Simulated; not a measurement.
## One crystal, many levels of theory: AlBO3 (R-3c)

What gap does each level of theory give for AlBO3 (R-3c), and in what time?

Method: density functionals, hybrids and G0W0, plane waves, PAW.

Most raw output is cut from this account.

In doubt: masses and optical values from hybrid runs of this build are listed as unsure (step 9), which bears on the screening that GW takes from such a start.

## (1) The starting structure

It takes space group R-3c (No. 167, trigonal). The conventional cell has a = 4.464 Å, b = 4.464 Å, c = 13.745 Å, α = 90.00°, β = 90.00°, γ = 120.00°. Al has 6 O at 1.92 Å nearest. Nearest to B lie 3 O at 1.38 Å. O has 1 B at 1.38 Å and 2 Al at 1.92 Å nearest. Farther neighbours and most contacts between anions are not listed.

As a file:

```cif
data_structure
_symmetry_space_group_name_H-M 'P 1'
_symmetry_Int_Tables_number 1
_cell_length_a 5.2568
_cell_length_b 5.2568
_cell_length_c 5.2568
_cell_angle_alpha 50.248
_cell_angle_beta 50.248
_cell_angle_gamma 50.248
_cell_volume 79.06
loop_
_atom_site_label
_atom_site_type_symbol
_atom_site_fract_x
_atom_site_fract_y
_atom_site_fract_z
_atom_site_occupancy
Al1 Al 0.00000 0.00000 0.00000 1
Al2 Al 0.50000 0.50000 0.50000 1
B3 B 0.25000 0.25000 0.25000 1
B4 B 0.75000 0.75000 0.75000 1
O5 O 0.94098 0.55902 0.25000 1
O6 O 0.25000 0.94098 0.55902 1
O7 O 0.55902 0.25000 0.94098 1
O8 O 0.05902 0.44098 0.75000 1
O9 O 0.75000 0.05902 0.44098 1
O10 O 0.44098 0.75000 0.05902 1
```

The cell and positions come from the Crystallography Open Database and are kept as given unless a step says otherwise. The default PAW set here is soft_2. Its files were made with PBE.

## (2) LDA on the 6×6×6 mesh

This step: DFT, LDA, plane waves, PAW.

Contents of input.yaml:

```yaml
crystal:
  lattice:
    - [2.2319, 1.2885880658, 4.5816666667]
    - [-2.2319, 1.2885880658, 4.5816666667]
    - [0.0, -2.5771761316, 4.5816666667]
  atoms:
    - { symbol: Al, position: [0.0, 0.0, 0.0] }
    - { symbol: Al, position: [0.5, 0.5, 0.5] }
    - { symbol: B, position: [0.25, 0.25, 0.25] }
    - { symbol: B, position: [0.75, 0.75, 0.75] }
    - { symbol: O, position: [0.94098, 0.55902, 0.25] }
    - { symbol: O, position: [0.25, 0.94098, 0.55902] }
    - { symbol: O, position: [0.55902, 0.25, 0.94098] }
    - { symbol: O, position: [0.05902, 0.44098, 0.75] }
    - { symbol: O, position: [0.75, 0.05902, 0.44098] }
    - { symbol: O, position: [0.44098, 0.75, 0.05902] }
kpoints:
  mp_grid: { grid: [6, 6, 6] }
  band_path:
    path:
      - [0.0, 0.0, 0.0]
      - [0.5, 0.5, 0.5]
      - [0.7805994236, 0.2194005764, 0.5]
      - [0.5, -0.2194005764, 0.2194005764]
      - [0.5, 0.0, 0.0]
      - [0.3597002882, -0.3597002882, 0.0]
      - [0.6402997118, 0.0, 0.3597002882]
      - [0.5, 0.0, 0.5]
      - [0.25, 0.25, 0.25]
      - [0.15, 0.15, 0.15]
    npoints: 1
hamiltonian:
  xc: lda
scf:
  occupations: { method: fixed }
  n_extra_bands: 7
output:
  forces: true
  stress: true
  eigenvalues: true
```

The run is started by

```bash
> dft run input.yaml --threads 3 --pin off --max-ram 64512MiB --backend cuda --events-out ev --progress --plain --runs-dir out --devices 1 --max-vram 24GiB  # rebuilt from the run's record
```

Run time: 11 s. Hardware: 1 × NVIDIA H100 80GB HBM3 (shared by 3 runs) with 3 threads of AMD EPYC 7R13 (Zen 3), shared host; peak memory 0.97 GiB.

Numbers from this step:

- pressure: -5.689 GPa
- gap: 5.722 eV
- valence top at: Γ
- conduction bottom at: k = (0.250, 0.250, 0.250)
- least direct gap: 5.853 eV

Over mesh and listed points the gap is 5.722 eV, from k = Γ to k = (0.250, 0.250, 0.250). The least direct gap found is 5.853 eV, at k = (0.167, 0.167, 0.167). On the 6×6×6 mesh alone the same run gives 5.762 eV, so that mesh misses an edge of LDA: 5.762 − 5.722 = +0.040 eV. The pressure in this cell is -6 GPa; the cell is kept.

## (3) PBE on the 6×6×6 mesh

Levels along a band path and on the mesh show where this functional puts the band edges.

This step: DFT, PBE, plane waves, PAW.

input.yaml, as its differences from that of step 2:

```diff
@@ -20,17 +20,10 @@
     path:
-      - [0.0, 0.0, 0.0]
-      - [0.5, 0.5, 0.5]
-      - [0.7805994236, 0.2194005764, 0.5]
-      - [0.5, -0.2194005764, 0.2194005764]
-      - [0.5, 0.0, 0.0]
-      - [0.3597002882, -0.3597002882, 0.0]
-      - [0.6402997118, 0.0, 0.3597002882]
-      - [0.5, 0.0, 0.5]
-      - [0.25, 0.25, 0.25]
-      - [0.15, 0.15, 0.15]
-    npoints: 1
+      - [[0.0, 0.0, 0.0], [0.5, 0.5, 0.5], [0.7805994235733, 0.2194005764267, 0.5]]
+      - [[0.5000000000005, -0.2194005764275, 0.2194005764269], [0.5000000000001, -4.895573042895e-13, 3.496143786664e-13], [0.0, 0.0, 0.0], [0.359700288214, -0.359700288214, 0.0]]
+      - [[0.6402997117869, -3.753746510443e-13, 0.3597002882135], [0.5000000000005, -1.398722466302e-13, 0.4999999999997], [0.0, 0.0, 0.0]]
+    npoints: 10
 hamiltonian:
-  xc: lda
+  xc: pbe
 scf:
-  occupations: { method: fixed }
+  occupations: { method: fermi_dirac, width: 0.02 }
   n_extra_bands: 7
@@ -40 +33,5 @@
   eigenvalues: true
+  write_density: true
+  write_potential: true
+  elf: true
+  volumetric_format: npy
```

Wall time 4.7 s (1 × NVIDIA H100 80GB HBM3 (shared by 3 runs) with 3 threads); peak memory 1 GiB.

This step gave:

```yaml
pressure: 6.866 GPa
filled_bands: 24
gap: 5.941 eV
valence_top_at: Γ
conduction_bottom_at: k = (0.250, 0.250, 0.250)
least_direct_gap: 6.059 eV
```

Over mesh and path the gap is 5.941 eV, from k = Γ to k = (0.250, 0.250, 0.250). The least direct gap found is 6.059 eV, at k = (0.150, 0.150, 0.150). On the 6×6×6 mesh alone the same run gives 5.971 eV, so that mesh misses an edge of PBE: 5.971 − 5.941 = +0.030 eV. The pressure in this cell is 7 GPa; the cell is kept. PBE against LDA: 5.941 − 5.722 = +0.219 eV, with the same mesh, files and cutoff, and both edges at the same k points.

## (4) r2SCAN on the 6×6×6 mesh

r2SCAN is a meta-GGA: it depends on the kinetic-energy density as well as on the density and its gradient.

This step: DFT, r2SCAN, plane waves, PAW.

Contents of input.yaml:

```yaml
crystal:
  lattice:
    - [2.2319, 1.2885880658, 4.5816666667]
    - [-2.2319, 1.2885880658, 4.5816666667]
    - [0.0, -2.5771761316, 4.5816666667]
  atoms:
    - { symbol: Al, position: [0.0, 0.0, 0.0] }
    - { symbol: Al, position: [0.5, 0.5, 0.5] }
    - { symbol: B, position: [0.25, 0.25, 0.25] }
    - { symbol: B, position: [0.75, 0.75, 0.75] }
    - { symbol: O, position: [0.94098, 0.55902, 0.25] }
    - { symbol: O, position: [0.25, 0.94098, 0.55902] }
    - { symbol: O, position: [0.55902, 0.25, 0.94098] }
    - { symbol: O, position: [0.05902, 0.44098, 0.75] }
    - { symbol: O, position: [0.75, 0.05902, 0.44098] }
    - { symbol: O, position: [0.44098, 0.75, 0.05902] }
kpoints:
  mp_grid: { grid: [6, 6, 6] }
  band_path:
    path:
      - [0.0, 0.0, 0.0]
      - [0.5, 0.5, 0.5]
      - [0.7805994236, 0.2194005764, 0.5]
      - [0.5, -0.2194005764, 0.2194005764]
      - [0.5, 0.0, 0.0]
      - [0.3597002882, -0.3597002882, 0.0]
      - [0.6402997118, 0.0, 0.3597002882]
      - [0.5, 0.0, 0.5]
      - [0.25, 0.25, 0.25]
      - [0.15, 0.15, 0.15]
    npoints: 1
hamiltonian:
  xc: r2scan
scf:
  occupations: { method: fixed }
  n_extra_bands: 7
output:
  forces: true
  stress: true
  eigenvalues: true
```

Run time: 7.4 s. Hardware: 1 × NVIDIA H100 80GB HBM3 (shared by 3 runs) with 3 threads; peak memory 1.1 GiB; 8.2 s of CPU time.

This step gave:

* pressure: -0.1171 GPa
* gap: 6.840 eV
* valence top at: Γ
* conduction bottom at: k = (0.250, 0.250, 0.250)
* least direct gap: 6.942 eV

Over mesh and listed points the gap is 6.840 eV, from k = Γ to k = (0.250, 0.250, 0.250). The least direct gap found is 6.942 eV, at k = (0.150, 0.150, 0.150). On the 6×6×6 mesh alone the same run gives 6.857 eV, so that mesh misses an edge of r2SCAN: 6.857 − 6.840 = +0.017 eV. r2SCAN against PBE: 6.840 − 5.941 = +0.899 eV. The runs also differ in plane-wave cutoff (420 eV and 500 eV), so how much of this comes from the functional alone is not known.

## (5) HSE06 on the 4×4×4 mesh

HSE06 mixes in a quarter of exact exchange at short range.

This step: DFT, HSE06, plane waves, PAW.

input.yaml, as its differences from that of step 4:

```diff
@@ -17,3 +17,3 @@
 kpoints:
-  mp_grid: { grid: [6, 6, 6] }
+  mp_grid: { grid: [4, 4, 4] }
   band_path:
@@ -32,3 +32,3 @@
 hamiltonian:
-  xc: r2scan
+  xc: hse06
 scf:
@@ -40 +40,5 @@
   eigenvalues: true
+  write_density: true
+  write_potential: true
+  elf: true
+  volumetric_format: npy
```

It took 23 s on 1 × NVIDIA H100 80GB HBM3 (shared by 3 runs) with 3 threads; peak memory 1.9 GiB; 43 s of CPU time.

Numbers from this step:

| Property | Result |
| --- | --- |
| gap | 7.930 eV |
| valence top at | Γ |
| conduction bottom at | k = (0.250, 0.250, 0.250) |
| least direct gap | 8.046 eV |
| exact-exchange fraction | 0.25 |

Over mesh and listed points the gap is 7.930 eV, from k = Γ to k = (0.250, 0.250, 0.250). The least direct gap found is 8.046 eV, at k = (0.150, 0.150, 0.150). HSE06 against PBE: 7.930 − 5.941 = +1.989 eV. The runs also differ in mesh (6×6×6 and 4×4×4), so how much of this comes from the functional alone is not known. The program's warnings for this run: stress exchange threshold loose; stress scf threshold loose.

## (6) PBE0 on the 4×4×4 mesh

PBE0 mixes in a quarter of exact exchange at all distances.

This step: DFT, PBE0, plane waves, PAW.

input.yaml, as its differences from that of step 5:

```diff
@@ -32,3 +32,3 @@
 hamiltonian:
-  xc: hse06
+  xc: pbe0
 scf:
```

Wall time 40 s (1 × NVIDIA H100 80GB HBM3 (shared by 3 runs) with 3 threads); peak memory 1.9 GiB.

This step gave:

```
gap                     : 8.709 eV
valence top at          : Γ
conduction bottom at    : k = (0.250, 0.250, 0.250)
least direct gap        : 8.825 eV
exact-exchange fraction : 0.25
```

Over mesh and listed points the gap is 8.709 eV, from k = Γ to k = (0.250, 0.250, 0.250). The least direct gap found is 8.825 eV, at k = (0.150, 0.150, 0.150). PBE0 against HSE06: 8.709 − 7.930 = +0.779 eV, with the same mesh, files and cutoff, and both edges at the same k points. The program's warnings for this run: stress exchange threshold loose; stress scf threshold loose.

## (7) DDH-PBE0 on the 4×4×4 mesh

The input asks for a share of exact exchange of one over the crystal's ε∞, which the program works out first.

This step: DFT, dielectric-dependent PBE0 (fraction 1/eps_inf of PBE), plane waves, PAW.

input.yaml, as its differences from that of step 6:

```diff
@@ -16,2 +16,3 @@
     - { symbol: O, position: [0.44098, 0.75, 0.05902] }
+  host: atoms
 kpoints:
@@ -32,3 +33,6 @@
 hamiltonian:
-  xc: pbe0
+  xc:
+    exchange: pbe
+    correlation: pbe
+    exx: { coeff: inverse_dielectric }
 scf:
@@ -40,5 +44 @@
   eigenvalues: true
-  write_density: true
-  write_potential: true
-  elf: true
-  volumetric_format: npy
```

Elapsed: 60 s, on 1 × NVIDIA H100 80GB HBM3 (shared by 3 runs) with 3 threads; peak memory 2 GiB; 89 s of CPU time.

This step gave:

```yaml
gap: 9.400 eV
valence_top_at: Γ
conduction_bottom_at: k = (0.250, 0.250, 0.250)
least_direct_gap: 9.516 eV
exact_exchange_fraction: 0.3113
```

Over mesh and listed points the gap is 9.400 eV, from k = Γ to k = (0.250, 0.250, 0.250). The least direct gap found is 9.516 eV, at k = (0.150, 0.150, 0.150). DDH-PBE0 against PBE0: 9.400 − 8.709 = +0.691 eV, with the same mesh, files and cutoff, and both edges at the same k points. The program's warnings for this run: stress exchange threshold loose; stress scf threshold loose.

## (8) G0W0@PBE, 4×4×4 mesh, 329 empty bands, screening to 150 eV

G0W0 replaces the xc potential by a self-energy built once from the orbitals of the start. Levels are corrected in the window of bands that the input names, at points of the mesh.

This step: G0W0 on PBE, plane waves, PAW.

Contents of input.yaml:

```yaml
crystal:
  lattice:
    - [2.2319, 1.2885880658, 4.5816666667]
    - [-2.2319, 1.2885880658, 4.5816666667]
    - [0.0, -2.5771761316, 4.5816666667]
  atoms:
    - { symbol: Al, position: [0.0, 0.0, 0.0] }
    - { symbol: Al, position: [0.5, 0.5, 0.5] }
    - { symbol: B, position: [0.25, 0.25, 0.25] }
    - { symbol: B, position: [0.75, 0.75, 0.75] }
    - { symbol: O, position: [0.94098, 0.55902, 0.25] }
    - { symbol: O, position: [0.25, 0.94098, 0.55902] }
    - { symbol: O, position: [0.55902, 0.25, 0.94098] }
    - { symbol: O, position: [0.05902, 0.44098, 0.75] }
    - { symbol: O, position: [0.75, 0.05902, 0.44098] }
    - { symbol: O, position: [0.44098, 0.75, 0.05902] }
kpoints:
  mp_grid: { grid: [4, 4, 4] }
hamiltonian:
  xc: pbe
scf:
  occupations: { method: fixed }
gw:
  n_empty_bands: 329
  ecut_chi: 150.0
  qp_bands: [v3, c3]
  qp_kpoints: band_edges
  screening: { model: contour_deformation }
```

Run time: 15 s. Hardware: 1 × NVIDIA H100 80GB HBM3 (shared by 3 runs) with 3 threads; peak memory 1.5 GiB.

Numbers from this step:

- bands summed: 353
- RPA ε∞ on this mesh (eigenvalues): 2.871, 3.155, 3.155
- plane waves in the screening matrix: 333
- G0W0 gap over the corrected points: 8.560 eV
- k of the valence top: 0, 0, 0
- k of the conduction bottom: 0.25, 0.25, 0.25
- starting gap on the mesh: 5.941 eV
- Z at the valence top: 0.8025
- Z at the conduction bottom: 0.8459
- least direct G0W0 gap over the corrected points: 8.782 eV

Over 12 of 13 irreducible mesh points the G0W0 gap is 8.560 eV, from k = Γ to k = (0.250, 0.250, 0.250). The PBE gap of this run on the mesh is 5.941 eV. The two states that bound the G0W0 gap lie that far apart at the start, so the correction of the gap is 8.560 − 5.941 = +2.619 eV.

## (9) G0W0@HSE06, 4×4×4 mesh, 329 empty bands, screening to 150 eV

This step: G0W0 on HSE06, plane waves, PAW.

input.yaml, as its differences from that of step 8:

```diff
@@ -19,3 +19,3 @@
 hamiltonian:
-  xc: pbe
+  xc: hse06
 scf:
```

Wall time 43 s (1 × NVIDIA H100 80GB HBM3 (shared by 3 runs) with 3 threads); peak memory 1.8 GiB.

Numbers from this step:

- bands summed: 353
- RPA ε∞ on this mesh (eigenvalues): 2.546, 2.758, 2.758
- plane waves in the screening matrix: 333
- G0W0 gap over the corrected points: 9.375 eV
- k of the valence top: 0, 0, 0
- k of the conduction bottom: 0.25, 0.25, 0.25
- starting gap on the mesh: 7.930 eV
- Z at the valence top: 0.8296
- Z at the conduction bottom: 0.8686
- least direct G0W0 gap over the corrected points: 9.600 eV

Over 12 of 13 irreducible mesh points the G0W0 gap is 9.375 eV, from k = Γ to k = (0.250, 0.250, 0.250). The HSE06 gap of this run on the mesh is 7.930 eV. The two states that bound the G0W0 gap lie that far apart at the start, so the correction of the gap is 9.375 − 7.930 = +1.445 eV. G0W0@HSE06 against G0W0@PBE with 353 bands: 9.375 − 8.560 = +0.815 eV, with the same mesh, files and cutoffs, and both edges at the same k points.

[end of part 1 of 2]

[Paths, hosts, dates, memory and timing lines, banners, echoed tables and standing remarks are left out of the program output.]

[Logs are printed without paths, hosts, clocks, repeated set-up lines and the standing remarks that a program may print on its own settings, such as how far it seeks lower states.]

[Runs of the session that timed out or met a known fault of the program may be left out.]

[Cells called generated may have been cut or substituted from an entry of the Crystallography Open Database or the Materials Project.]

[Hosts, paths, dates, database ids (printed as entryN), source tags and the programs' standing remarks are cut or masked in the printed files.]

[Where an RPA ε∞ is given, it is that of the G0W0 mesh and is not shown converged in it. Names of k-points follow the symmetry that the program found, which can be lower than the space group named. Band edges on a path are those of the sampled points; other points can move an edge, and change direct to indirect where valleys lie close.]

[Hybrid gaps are those of their k-mesh and are not shown converged in it.]
